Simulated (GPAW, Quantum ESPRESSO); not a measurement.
The Al K edge of atom 2 in AlWO4 (Cmmm), with 6 O at 1.89 Å (octahedral, site symmetry mmm), was computed in 2 ways: excited-electron core hole (neutral cell) and no core hole. Program and functional: Quantum ESPRESSO XSpectra, LDA, without spin-orbit coupling, Lorentzian half width 0.3 eV up to 4 eV, rising linearly to 2.5 eV at 25 eV; cells of 6 and 30 atoms (the run without a hole in the smaller).

Each run is counted from its own lowest empty level or Fermi level and scaled to a mean of 1 over its first 20 eV.

```
E (eV)  run 1  run 2
 -2.00   0.02   0.02
 -1.25   0.02   0.03
 -0.50   0.03   0.05
  0.25   0.10   0.17
  1.00   0.16   0.18
  1.75   0.07   0.11
  2.50   0.05   0.09
  3.25   0.04   0.13
  4.00   0.07   0.31
  4.75   0.20   0.89
  5.50   0.31   1.18
  6.25   0.31   1.91
  7.00   0.43   1.59
  7.75   0.57   1.97
  8.50   0.63   2.57
  9.25   0.74   2.50
 10.00   0.99   2.17
 10.75   1.29   1.81
 11.50   1.71   1.44
 12.25   2.18   1.15
 13.00   2.39   0.92
 13.75   2.38   0.78
 14.50   2.21   0.71
 15.25   1.92   0.67
 16.00   1.65   0.65
 16.75   1.48   0.62
 17.50   1.37   0.61
 18.25   1.30   0.59
 19.00   1.24   0.57
 19.75   1.16   0.53
 20.50   1.06   0.50
 21.25   0.97   0.48
 22.00   0.88   0.46
 22.75   0.81   0.45
 23.50   0.76   0.45
 24.25   0.73   0.47
 25.00   0.72   0.49
 25.75   0.72   0.51
 26.50   0.73   0.54
 27.25   0.75   0.58
 28.00   0.78   0.62
 28.75   0.82   0.64
 29.50   0.87   0.66
 30.25   0.90   0.66
 31.00   0.93   0.64
 31.75   0.94   0.62
```

**Question.** Which run is which?

Run 1: no core hole (area from −2 to 6 eV 0.8, main maxima 0.8 eV (0.17) and 13.4 eV (2.40)). Run 2: excited-electron core hole (neutral cell) (area from −2 to 6 eV 2.6, main maxima 0.7 eV (0.21), 6.3 eV (1.93) and 8.8 eV (2.65)). With each curve scaled to its own mean, the area from −2 to 6 eV with the hole is 2.6 against 0.8, and the centre of weight from −1 to 20 eV moves by -3.3 eV: the hole pulls the absorber's empty states down.

Wall times in the study that this comes from, which may hold more runs than are used here (LDA, AlWO4, cutoff 50 Ry), on shared hosts:

| program | run | atoms | k-mesh | core hole | hardware | wall time |
| --- | --- | --- | --- | --- | --- | --- |
| Quantum ESPRESSO's pw.x | SCF | 6 | 6×6×9 | – | 4 MPI ranks of Arm Neoverse V1 | 25 s |
| Quantum ESPRESSO's xspectra.x | a stored spectrum broadened anew | 6 | 7×7×10 | – | 1 thread of Arm Neoverse V1 | 17 s |
| Quantum ESPRESSO's pw.x | SCF | 30 | 4×4×4 | XCH | 4 MPI ranks of Arm Neoverse V1 | 9.4 min |
| Quantum ESPRESSO's xspectra.x | a stored spectrum broadened anew | 30 | 5×5×5 | XCH | 1 thread of Arm Neoverse V1 | 7.3 s |

Each time is that of one step. Some steps read the files of earlier runs, which need not all be listed here.

[Banner, clock and machine lines of the logs are left out without a mark of their own.]

[Logs are printed without paths, hosts, clocks, repeated set-up lines and the standing remarks that a program may print on its own settings, such as how far it seeks lower states.]

[Hosts, paths, dates, database ids (printed as entryN), source tags and the programs' standing remarks are cut or masked in the printed files.]

[Lists of maxima count a maximum above −3 eV only where it reaches 4 % of the highest in the window and stands out from its surroundings by 2 % of it (1.5 % where it reaches 55 %); shoulders and weaker maxima are passed over, and of the rest the first, up to two pre-edge ones and the few strongest are named.]

[This study's Quantum ESPRESSO runs used version 7.5.]
